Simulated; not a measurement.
# Monolayer H-MoTe2: surface electronic structure, part 2 of 2

How far below the vacuum do the levels of monolayer H-MoTe2 lie, and where along the normal do they sit?

Measurements to set the runs against:
- Band energy, valence band maximum at K minus valence band top at Gamma: 0.615 eV (ARPES (He I, 21.2 eV); pristine exfoliated monolayer, measured at 30-40 K). “Direct Measurement of the Electronic Structure and band gap nature of atomic-layer-thick 2H-MoTe2”, 2020, arxiv:2001.05894.
- Spin–orbit splitting, valence band spin splitting at K: 212 meV (ARPES, Gaussian fit of EDC; pristine exfoliated monolayer, measured at 30-40 K). “Direct Measurement of the Electronic Structure and band gap nature of atomic-layer-thick 2H-MoTe2”, 2020, arxiv:2001.05894.

DFT, PBEsol, plane-wave PAW, default files, scalar-relativistic (the session's first sound run).

So far, gap on the k-mesh (eV): step 3 (relaxing the atoms) 1.03.

### 4. Layer-resolved bands, DOS and potential (continued)

Maxima picked by a test of local sharpness, so broad peaks and shoulders can be missing; peaks within 0.45 eV of a curve's cut are left out. Valence peaks, by row:

| photon energy (eV) | binding energy (eV) | height (% of the maximum within 13 eV) | main shell | its share (%) |
| --- | --- | --- | --- | --- |
| 21.2 | 10.54 | 6.807 | Mo 4d | 76.38 |
| 21.2 | 4.336 | 56.01 | Te 5p | 61.82 |
| 21.2 | 2.486 | 71.62 | Mo 4d | 52.78 |
| 21.2 | 1.336 | 100 | Mo 4d | 52.06 |
| 21.2 | 0.5359 | 98.85 | Mo 4d | 65.82 |
| 100 | 10.69 | 100 | Te 5s | 97.57 |
| 100 | 4.386 | 26.03 | Te 5p | 66.49 |
| 100 | 3.236 | 36.27 | Te 5p | 53.27 |
| 100 | 1.336 | 35.64 | Te 5p | 67.16 |
| 400 | 10.64 | 37.44 | Te 5s | 79.85 |
| 400 | 4.336 | 47.13 | Mo 4d | 55.89 |
| 400 | 2.386 | 67.1 | Mo 4d | 71.77 |
| 400 | 1.336 | 92.66 | Mo 4d | 69.47 |
| 400 | 0.5359 | 100 | Mo 4d | 80.45 |
| 1487 | 10.69 | 57.33 | Te 5s | 88.95 |
| 1487 | 4.336 | 59.94 | Te 5p | 65.81 |
| 1487 | 3.186 | 72.59 | Te 5p | 60.6 |
| 1487 | 2.586 | 71.77 | Te 5p | 55.99 |
| 1487 | 1.336 | 100 | Te 5p | 54.47 |
| 1487 | 0.5859 | 92.46 | Mo 4d | 54.12 |
| 8048 | 10.69 | 100 | Te 5s | 96.87 |
| 8048 | 4.386 | 46.56 | Te 5p | 82.29 |
| 8048 | 3.236 | 59.11 | Te 5p | 72.35 |
| 8048 | 1.336 | 64.9 | Te 5p | 81.64 |

From the valence-band maximum. The planar mean, electrostatic potential by z:

z (Å), planar mean, electrostatic potential (eV) and a bar from the least value:
```
        0        5.0 ##############################
        1        5.0 ##############################
        2        5.0 ##############################
        3        5.0 ##############################
        4        5.0 ##############################
        5        5.0 ##############################
        6        4.1 ############################
        7       -2.8 ################
        8       -3.6 ###############
        9      -11.8 
       10       -5.8 ###########
       11        0.4 ######################
       12        0.1 #####################
       13        4.7 #############################
       14        5.0 ##############################
       15        5.0 ##############################
       16        5.0 ##############################
       17        5.0 ##############################
       18        5.0 ##############################
```

Shapes are the site's partial DOS without matrix elements, which overweights lines from ligand s bands. Table of intensity, Mo L-beta2 by emission energy less the core level's binding energy, zero at the valence-band maximum; read off at these points:

emission energy less the core level's binding energy (eV), intensity, Mo L-beta2 (% of the unpolarised maximum) and a bar:
```
   -14.00        2.3 
   -13.50        2.8 
   -13.00        3.4 
   -12.50        4.3 #
   -12.00        5.6 #
   -11.50        7.3 ##
   -11.00        9.0 ##
   -10.50        9.9 ##
   -10.00        9.4 ##
    -9.50        8.2 ##
    -9.00        7.3 ##
    -8.50        7.1 #
    -8.00        7.4 ##
    -7.50        8.3 ##
    -7.00        9.9 ##
    -6.50       12.6 ###
    -6.00       16.9 ####
    -5.50       23.7 #######
    -5.00       33.2 #########
    -4.50       43.7 #############
    -4.00       52.8 ################
    -3.50       62.2 ##################
    -3.00       73.2 ######################
    -2.50       83.9 #########################
    -2.00       92.5 ############################
    -1.50       98.7 ##############################
    -1.21      100.0 ##############################
    -1.00       99.5 ##############################
    -0.50       90.9 ###########################
     0.00       68.4 ####################
     0.50       43.9 #############
     1.00       27.9 ########
```

Shapes are the site's partial DOS without matrix elements, which overweights lines from ligand s bands. Emission peaks, by row:

| line | energy (eV) | height (%) |
| --- | --- | --- |
| Mo L-beta2 | -10.44 | 9.878 |
| Mo L-beta2 | -1.186 | 100 |

Broadened DOS, unweighted empty DOS against E, zero at the valence-band maximum; read off at these points:

| E (eV) | broadened DOS, unweighted empty DOS (states/eV/cell) |
| --- | --- |
| -0.96 | 0 |
| -0.76 | 0 |
| -0.66 | 0 |
| -0.46 | 0 |
| -0.26 | 0 |
| -0.16 | 0 |
| 0.04 | 5.5e-6 |
| 0.24 | 1.8e-4 |
| 0.34 | 8.1e-4 |
| 0.54 | 0.0105 |
| 0.74 | 0.0814 |
| 0.84 | 0.192 |
| 1.04 | 0.782 |
| 1.24 | 2.06 |
| 1.34 | 2.84 |
| 1.54 | 3.94 |
| 1.64 | 4.09 |
| 1.74 | 4.01 |
| 1.84 | 3.83 |
| 2.04 | 3.60 |
| 2.24 | 3.40 |
| 2.44 | 2.65 |
| 2.54 | 2.23 |
| 2.74 | 1.67 |
| 2.94 | 1.46 |
| 3.04 | 1.51 |
| 3.24 | 1.99 |
| 3.44 | 2.73 |
| 3.54 | 2.95 |
| 3.74 | 2.60 |
| 3.94 | 1.64 |
| 4.04 | 1.25 |
| 4.24 | 0.925 |
| 4.44 | 0.936 |
| 4.54 | 1.00 |
| 4.74 | 1.31 |
| 4.94 | 1.70 |
| 5.04 | 1.80 |
| 5.24 | 1.76 |

Recipe: projected DOS times atomic cross section and asymmetry factor (linear light, 0° from the polarisation), occupied states only, Fermi edge at 20 K, a Lorentzian width of 0.05 eV growing by 0.08 eV per eV of binding energy, and a resolution of 0.45 eV. Each atom is damped by exp[−depth/(λ cos θ)], θ = 60° from the normal, λ from the universal curve. Curves are cut 10 eV under the photon energy, above any shell that the free atom's threshold puts out of reach, or at the lower edge of the window: 11.2 eV at 21.2 eV, 14.3 eV at 100 eV, 14.3 eV at 400 eV, 14.3 eV at 1486.7 eV and 14.3 eV at 8047.8 eV. A star in tables and legends marks shells that hold the states left over by the projection (1.1 % of the filled ones), a stand-in for orbitals that the files don't project on. Matrix elements of the solid and inelastic losses aren't modelled, nor non-dipole terms, which matter above 3 keV.

How the area divides among the shells (%):

| shell | 21.2 eV | 100 eV | 400 eV | 1486.7 eV | 8047.8 eV |
| --- | --- | --- | --- | --- | --- |
| Te 5s | 0.2 | 68.5 | 18.9 | 26.9 | 53.1 |
| Te 5p | 48.2 | 24.0 | 23.2 | 41.1 | 41.5 |
| Mo 5s | 0.0 | 3.0 | 0.8 | 1.1 | 1.9 |
| Mo 4d | 51.5 | 3.1 | 56.8 | 30.5 | 3.4 |

Cross sections used, in Mb an electron:

| shell | 21.2 eV | 100 eV | 400 eV | 1486.7 eV | 8047.8 eV |
| --- | --- | --- | --- | --- | --- |
| Te 5s | 0.034 | 0.042 | 0.0072 | 8.4e-4 | 3.3e-5 |
| Te 5p | 1.4 | 0.020 | 0.0048 | 6.2e-4 | 1.4e-5 |
| Mo 5s | 0.022 | 0.014 | 0.0020 | 2.2e-4 | 7.6e-6 |
| Mo 4d | 5.0 | 0.021 | 0.020 | 8.4e-4 | 2.5e-6 |

Regions along c: top from 10.6 to 15.1 Å, middle from 8.4 to 10.2 Å.

States with weight above 0.08 nearest the zero at K of the zone, within the window kept, -5.4 to 4.2 eV (levels that the program groups as degenerate share a row):

| E (eV) | weight, total | weight, top | weight, middle |
| --- | --- | --- | --- |
| -4.31 | 1.00 | 0.30 | 0.16 |
| -3.77 | 1.00 | 0.28 | 0.26 |
| -2.92 | 1.00 | 0.24 | 0.47 |
| -2.85 | 1.00 | 0.38 | 0.07 |
| -1.62 | 1.00 | 0.24 | 0.40 |
| 0.00 | 1.00 | 0.08 | 0.80 |
| 1.03 | 1.00 | 0.03 | 0.83 |
| 2.02 | 1.00 | 0.23 | 0.51 |
| 2.56 | 1.00 | 0.09 | 0.74 |
| 4.12 | 1.00 | 0.14 | 0.57 |

States with weight above 0.08 nearest the zero at Γ of the zone, within the window kept, -5.4 to 4.2 eV (levels that the program groups as degenerate share a row):

| E (eV) | weight, total | weight, top | weight, middle |
| --- | --- | --- | --- |
| -4.93 | 1.00 | 0.22 | 0.50 |
| -1.74 | 2.00 | 0.14 | 1.50 |
| -1.55 | 1.00 | 0.32 | 0.18 |
| -0.92 | 2.00 | 0.20 | 1.24 |
| -0.33 | 1.00 | 0.16 | 0.49 |
| 3.09 | 2.00 | 0.61 | 0.49 |
| 3.40 | 2.00 | 0.64 | 0.53 |

States with weight above 0.08 nearest the zero at M of the zone, within the window kept, -5.4 to 4.2 eV (levels that the program groups as degenerate share a row):

| E (eV) | weight, total | weight, top | weight, middle |
| --- | --- | --- | --- |
| -3.32 | 1.00 | 0.21 | 0.52 |
| -2.33 | 1.00 | 0.16 | 0.47 |
| -1.50 | 1.00 | 0.28 | 0.33 |
| -0.70 | 1.00 | 0.13 | 0.59 |
| -0.36 | 1.00 | 0.28 | 0.25 |
| 1.39 | 1.00 | 0.05 | 0.85 |
| 1.75 | 1.00 | 0.06 | 0.80 |
| 3.38 | 1.00 | 0.20 | 0.46 |
| 3.79 | 1.00 | 0.27 | 0.41 |
| 4.00 | 1.00 | 0.26 | 0.39 |

The largest force component on a free atom is 0.049 eV/Å, a little over the usual target of 0.03 eV/Å.

### 5. With spin–orbit coupling

This step: DFT, PBEsol, plane-wave PAW, default files, with spin-orbit coupling.

Spin–orbit coupling splits and shifts levels of heavy atoms, so the bands are solved again with spinors.

File input.yaml:

```yaml
crystal:
  lattice:
    - [3.5613831953, 3.0e-10, 0.0]
    - [-1.7806915979, 3.0842483196, 0.0]
    - [0.0, 0.0, 18.5831670417]
  atoms:
    - { symbol: Te, position: [0.6666666667, 0.3333333333, 0.5954355524] }
    - { symbol: Mo, position: [0.3333333333, 0.6666666667, 0.5000089243] }
    - { symbol: Te, position: [0.6666666667, 0.3333333333, 0.4045759693] }
kpoints:
  mp_grid: { grid: [12, 12, 1] }
  band_path:
    path:
      - [0.3333333333333, 0.3333333333333, 0.0]
      - [0.0, 0.0, 0.0]
      - [0.5, 0.0, 0.0]
      - [0.3333333333333, 0.3333333333333, 0.0]
    npoints: 20
scf:
  occupations: { method: fermi_dirac, width: 0.02 }
  n_extra_bands: 16
hamiltonian:
  xc: pbesol
  pseudopotentials: { kind: paw_fr }
output:
  forces: true
  write_potential: true
  volumetric_format: []
  fatbands: true
magnetization:
  noncollinear: true
  spin_orbit: true
```

Started as:

```bash
$ dft run input.yaml --threads 2 --pin off --max-ram 4096MiB --backend cpu --events-out ev --progress --plain --runs-dir out
```

Run time: 2.1 min. Hardware: 2 threads of Intel Xeon Platinum 8375C at 2.90GHz (Ice Lake), shared host; peak memory 1.2 GiB.

Numbers from this step:

* free energy: -18707.6925 eV
* Fermi energy: 1.853 eV
* gap on the k-mesh: 0.8935 eV
* gap on the path: 0.8935 eV
* least direct gap on the path: 0.8935 eV
* valence top on path: 0 eV
* ionisation potential, upper face: 4.886 eV
* upper vacuum level less the lowest empty level (Kohn–Sham affinity): 3.993 eV
* ionisation potential, lower face: 4.886 eV

The electronic bands at the labelled points (eV, zero at the valence-band maximum; v1 is the highest filled band, c1 the lowest empty one):

| point | v4 | v3 | v2 | v1 | c1 | c2 | c3 | c4 |
| --- | --- | --- | --- | --- | --- | --- | --- | --- |
| K | -1.75 | -1.73 | -0.22 | 0.00 | 0.89 | 0.93 | 1.87 | 1.93 |
| halfway | -1.08 | -0.72 | -0.65 | -0.60 | 1.25 | 1.34 | 1.68 | 1.78 |
| Γ | -0.92 | -0.92 | -0.42 | -0.42 | 2.63 | 2.63 | 2.98 | 2.98 |
| halfway | -1.03 | -1.03 | -0.81 | -0.81 | 1.48 | 1.48 | 2.04 | 2.04 |
| M | -0.83 | -0.83 | -0.44 | -0.44 | 1.26 | 1.26 | 1.64 | 1.64 |
| halfway | -1.58 | -1.57 | -0.40 | -0.22 | 1.23 | 1.24 | 1.84 | 1.95 |
| K | -1.75 | -1.73 | -0.22 | 0.00 | 0.89 | 0.93 | 1.87 | 1.93 |

Side by side:

| quantity | this run | base run | difference |
| --- | --- | --- | --- |
| ionisation potential, upper face (eV) | 4.8865 | 5.0225 | -0.136 |
| upper vacuum level less the lowest empty level (Kohn–Sham affinity) (eV) | 3.993 | 3.9944 | -0.00140 |
| gap on the k-mesh (eV) | 0.89349 | 1.0281 | -0.135 |

One result that differs is the gap on the k-mesh, 0.893 eV against 1.03 eV.

### 6. A slab without images along the normal

This step: DFT, PBEsol, plane-wave PAW, default files, scalar-relativistic.

Cutting the Coulomb interaction along the normal removes the images by another route.

File input.yaml:

```yaml
crystal:
  lattice:
    - [3.5613831953, 3.0e-10, 0.0]
    - [-1.7806915979, 3.0842483196, 0.0]
    - [0.0, 0.0, 18.5831670417]
  atoms:
    - { symbol: Te, position: [0.6666666667, 0.3333333333, 0.5954355524] }
    - { symbol: Mo, position: [0.3333333333, 0.6666666667, 0.5000089243] }
    - { symbol: Te, position: [0.6666666667, 0.3333333333, 0.4045759693] }
  periodic: [true, true, false]
kpoints:
  mp_grid: { grid: [12, 12, 1] }
scf:
  occupations: { method: fermi_dirac, width: 0.02 }
  n_extra_bands: 8
hamiltonian:
  xc: pbesol
  pseudopotentials: { kind: paw }
output:
  forces: true
  write_potential: true
  volumetric_format: []
  dos:
    projected: true
    de: 0.05
    e_range: [-30, 12]
    method: { smearing: { sigma: 0.12, scheme: gaussian } }
```

Wall time 16 s (2 threads); peak memory 0.63 GiB.

This step gave:

- free energy: -18701.2478 eV
- Fermi energy: -4.508 eV
- gap on the k-mesh: 1.028 eV
- ionisation potential, upper face: 5.022 eV
- upper vacuum level less the lowest empty level (Kohn–Sham affinity): 3.994 eV
- ionisation potential, lower face: 5.022 eV

Maxima picked by a test of local sharpness, so broad peaks and shoulders can be missing; peaks within 0.45 eV of a curve's cut are left out. Valence peaks, by row:

| photon energy (eV) | binding energy (eV) | height (% of the maximum within 13 eV) | main shell | its share (%) |
| --- | --- | --- | --- | --- |
| 21.2 | 10.54 | 9.775 | Mo 4d | 80.16 |
| 21.2 | 4.336 | 59.38 | Te 5p | 56.39 |
| 21.2 | 2.436 | 77.66 | Mo 4d | 58.58 |
| 21.2 | 1.286 | 100 | Mo 4d | 58.25 |
| 21.2 | 0.6359 | 96.87 | Mo 4d | 67.31 |
| 60 | 10.59 | 39.18 | Te 5s | 70.89 |
| 60 | 4.336 | 48.25 | Mo 4d | 71.2 |
| 60 | 1.336 | 94.49 | Mo 4d | 82.22 |
| 60 | 0.5859 | 100 | Mo 4d | 87.89 |
| 1254 | 10.64 | 68.02 | Te 5s | 86.97 |
| 1254 | 4.336 | 63.68 | Te 5p | 61.31 |
| 1254 | 2.586 | 77.98 | Te 5p | 50.55 |
| 1254 | 1.286 | 100 | Te 5p | 48.54 |
| 1487 | 10.64 | 73.71 | Te 5s | 88.5 |
| 1487 | 4.336 | 65.45 | Te 5p | 65.07 |
| 1487 | 1.286 | 100 | Te 5p | 52.95 |
| 5950 | 10.69 | 100 | Te 5s | 96.16 |
| 5950 | 4.386 | 47.77 | Te 5p | 82.88 |
| 5950 | 3.186 | 57.89 | Te 5p | 75.18 |
| 5950 | 1.286 | 61.34 | Te 5p | 80.27 |

From the valence-band maximum. Table of planar mean, electrostatic potential by z:

| z (Å) | planar mean, electrostatic potential (eV) |
| --- | --- |
| 0 | 5.02 |
| 1 | 5.02 |
| 2 | 5.02 |
| 3 | 5.02 |
| 4 | 5.02 |
| 5 | 4.97 |
| 6 | 4.09 |
| 7 | -2.83 |
| 8 | -3.61 |
| 9 | -11.8 |
| 10 | -5.77 |
| 11 | 0.354 |
| 12 | 0.0726 |
| 13 | 4.73 |
| 14 | 5.00 |
| 15 | 5.02 |
| 16 | 5.02 |
| 17 | 5.02 |
| 18 | 5.02 |
| 19 | 5.02 |
| 20 | 5.02 |
| 21 | 5.02 |
| 22 | 5.02 |
| 23 | 5.02 |
| 24 | 5.02 |
| 25 | 5.02 |
| 26 | 5.02 |
| 27 | 5.02 |
| 28 | 5.02 |
| 29 | 5.02 |
| 30 | 5.02 |

Spectra as before, but with a recipe of its own (widths, and in some runs the light), which changes peak heights and what is resolved: Gaussian 0.6 eV, Lorentzian 0.2 eV plus 0.03 times the binding energy, linear light, analyser at 30°, emission 30° from the normal, Fermi edge at 300 K; some photon energies differ too.

Side by side:

| quantity | this run | base run | difference |
| --- | --- | --- | --- |
| gap on the k-mesh (eV) | 1.0281 | 1.0281 | 3.0e-7 |

The ionisation potential, upper vacuum level less the lowest empty level (Kohn–Sham affinity) and gap on the k-mesh move by 0.00 eV at most against the base run, and the converged energy is the same to the last digits.

### 7. Spin texture

This step: DFT, PBEsol, plane-wave PAW, default files, with spin-orbit coupling.

With spinors each state has a spin direction, which spin-resolved photoemission measures; a small grid round the zone centre shows its winding.

File input.yaml:

```yaml
crystal:
  lattice:
    - [3.5613831953, 3.0e-10, 0.0]
    - [-1.7806915979, 3.0842483196, 0.0]
    - [0.0, 0.0, 18.5831670417]
  atoms:
    - { symbol: Te, position: [0.6666666667, 0.3333333333, 0.5954355524] }
    - { symbol: Mo, position: [0.3333333333, 0.6666666667, 0.5000089243] }
    - { symbol: Te, position: [0.6666666667, 0.3333333333, 0.4045759693] }
kpoints:
  mp_grid: { grid: [12, 12, 1] }
  band_path:
    path:
      - [-0.2267247, -0.082987, 0.0]
      - [-0.1700435, -0.1113276, 0.0]
      - [-0.1133623, -0.1396682, 0.0]
      - [-0.0566812, -0.1680088, 0.0]
      - [0.0, -0.1963493, 0.0]
      - [0.0566812, -0.2246899, 0.0]
      # [... 73 more points ...]
      - [0.1700435, 0.1113276, 0.0]
      - [0.2267247, 0.082987, 0.0]
    npoints: 1
scf:
  occupations: { method: fermi_dirac, width: 0.02 }
  n_extra_bands: 16
hamiltonian:
  xc: pbesol
  pseudopotentials: { kind: paw_fr }
output:
  forces: true
  write_potential: true
  volumetric_format: []
  fatbands: true
magnetization:
  noncollinear: true
  spin_orbit: true
```

The job ended after 2.5 min (2 threads; peak memory 1.3 GiB; 5 min of CPU time).

Numbers from this step:

```
free energy                                                         : -18707.6925 eV
Fermi energy                                                        : 1.853 eV
gap on the k-mesh                                                   : 0.8935 eV
ionisation potential, upper face                                    : 4.886 eV
upper vacuum level less the lowest empty level (Kohn–Sham affinity) : 3.993 eV
ionisation potential, lower face                                    : 4.886 eV
```

Band 46 along the map's middle row and column:

| kx (1/Å) | ky (1/Å) | E (eV) | <σx> | <σy> | <σz> |
| --- | --- | --- | --- | --- | --- |
| 0.00 | -0.40 | -0.62 | -0.93 | 0.12 | 0.24 |
| 0.00 | -0.30 | -0.49 | 0.88 | -0.03 | 0.37 |
| 0.00 | -0.20 | -0.44 | 0.28 | -0.85 | 0.08 |
| 0.00 | -0.10 | -0.42 | 0.39 | -0.83 | -0.20 |
| -0.40 | 0.00 | -0.54 | 0.00 | 0.00 | -0.29 |
| -0.30 | 0.00 | -0.48 | 0.00 | 0.00 | -0.75 |
| -0.20 | 0.00 | -0.44 | 0.00 | 0.00 | -0.85 |
| -0.10 | 0.00 | -0.42 | 0.00 | 0.00 | -0.90 |
| 0.00 | 0.00 | -0.42 | 0.91 | 0.07 | -0.24 |
| 0.10 | 0.00 | -0.42 | 0.00 | 0.00 | 0.90 |
| 0.20 | 0.00 | -0.44 | 0.00 | 0.00 | 0.85 |
| 0.30 | 0.00 | -0.48 | 0.00 | 0.00 | 0.75 |
| 0.40 | 0.00 | -0.54 | 0.00 | 0.00 | 0.29 |
| 0.00 | 0.10 | -0.42 | 0.75 | 0.34 | -0.45 |
| 0.00 | 0.20 | -0.44 | 0.11 | -0.64 | 0.59 |
| 0.00 | 0.30 | -0.49 | -0.12 | -0.26 | 0.77 |
| 0.00 | 0.40 | -0.62 | -0.48 | -0.56 | 0.47 |

Over the map, band 46 has a mean tangential spin of +0.00, a mean radial spin of +0.01 and a mean |σz| of 0.71, mostly out of the plane. Bands are counted by energy, so a crossing mixes characters, and in degenerate pairs only the sum is defined.

### 8. What came out

| Item | Value |
| --- | --- |
| ionisation potential | 5.02 eV |
| electron affinity (Kohn–Sham) | 3.99 eV |

In words: The valence top of monolayer H-MoTe2 lies 5.02 eV below the vacuum and the lowest empty level 3.99 eV without spin–orbit coupling (4.89 and 3.99 eV with it). The gap on the path is direct at K; with spin–orbit coupling it is direct at K, 0.89 eV. At 21.2 eV the valence spectrum has its highest listed peaks within 10.8 eV at 0.5 eV (Mo 4d), 1.3 eV (Mo 4d), 2.5 eV (Mo 4d) and 4.3 eV (Te 5p). At 1486.7 eV the valence spectrum has its highest listed peaks within 13 eV at 0.6 eV (Mo 4d), 1.3 eV (Te 5p), 2.6 eV (Te 5p), 3.2 eV (Te 5p) and 4.3 eV (Te 5p). The shell named is the one with most of the intensity, cross sections included, not always the one with most states there. In the main run, from 1486.7 eV towards hard X-rays the Te 5s share grows by 26 points, as its cross section falls more slowly with photon energy than those of the shells it gains on. With spin-orbit coupling on, the ionisation potential moves from 5.02 to 4.89 eV. With Coulomb interaction cut along the normal, the ionisation potential stays within 0.02 eV. Against experiment, the valence top at K less that at Γ, with spin–orbit coupling, is 0.42 eV here and 0.61 eV measured (“Direct Measurement of the Electronic Structure and band gap nature of atomic-layer-thick 2H-MoTe2”, 2020, arxiv:2001.05894), 0.20 eV lower in the calculation. Against experiment, the spin–orbit splitting of the valence top at K is 0.22 eV here and 0.21 eV measured (“Direct Measurement of the Electronic Structure and band gap nature of atomic-layer-thick 2H-MoTe2”, 2020, arxiv:2001.05894), alike to 0.05 eV. The in-plane lattice is the parent's, not this functional's own, and band edges are sensitive to such strain. The affinity uses the Kohn–Sham gap, which is too small, so the true affinity is lower and the true ionisation potential usually higher.

[Logs are printed without paths, hosts, clocks, repeated set-up lines and the standing remarks that a program may print on its own settings, such as how far it seeks lower states.]

[Hosts, paths, dates, database ids (printed as entryN), source tags and the programs' standing remarks are cut or masked in the printed files.]

[Maps of the electrostatic potential energy from the program leave out the sawtooth potential of an applied field or a dipole correction, so their vacuum need not be flat; work functions include it.]
